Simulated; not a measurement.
Computed results, one entry a study.

```json
{"subject": "Al (Fm-3m): converging λ and the resistivity", "lattice_ang": [[0.0, 2.0221, 2.0221], [2.0221, 0.0, 2.0221], [2.0221, 2.0221, 0.0]], "atoms": [["Al", 0.0, 0.0, 0.0]], "method": "DFT PBE, scalar-relativistic, plane waves, PAW", "program": "unnamed code", "settings_of_one_run": "cutoff 420 eV, 15×15×15 k-mesh, Methfessel-Paxton occupations, smearing width 0.2 eV, 16×16×16 scattering mesh, 3×3×3 q-mesh", "cost": "16 runs, 8.4 min in all on 4 threads of Arm Neoverse V1, shared host (the runs of this entry)", "notes": "The program’s warnings: eigensolver not converged. The Sommerfeld coefficient follows from γ = (π²/3) k_B² N(E_F)(1 + λ) with both spins counted, 1.28 with the factor and 0.900 without (mJ/(mol K²), run with k mesh 15×15×15). In the run quoted no mode is imaginary at the wavevectors of the 3×3×3 mesh; wavevectors off that mesh are interpolated. Only scattering by harmonic phonons counts; impurities, grain boundaries and thermal expansion are left out.", "results": {"run": "PBE, q 3×3×3, k 15×15×15, scattering 16×16×16 (k mesh 15×15×15)", "coupling_constant_lambda": "0.420", "log_mean_phonon_energy_omega_log": "24.5 meV", "states_at_the_fermi_level": "0.191 states/eV/spin/cell", "resistivity_at_300_k": "2.41 μΩ cm", "drude_plasma_energy": "12.4 eV", "resistivity_times_mean_free_path": "5.24 × 10⁻¹⁶ Ω m²", "hall_coefficient_at_300_k": "-3.1 × 10⁻¹¹ m³/C", "change_between_its_two_finest_scattering_meshes": "λ 0 %, resistivity at 300 K 3 %", "time_of_that_run": "54 s"}}
```

[Logs are printed without paths, hosts, clocks, repeated set-up lines and the standing remarks that a program may print on its own settings, such as how far it seeks lower states.]

[Hosts, paths, dates, database ids (printed as entryN), source tags and the programs' standing remarks are cut or masked in the printed files.]
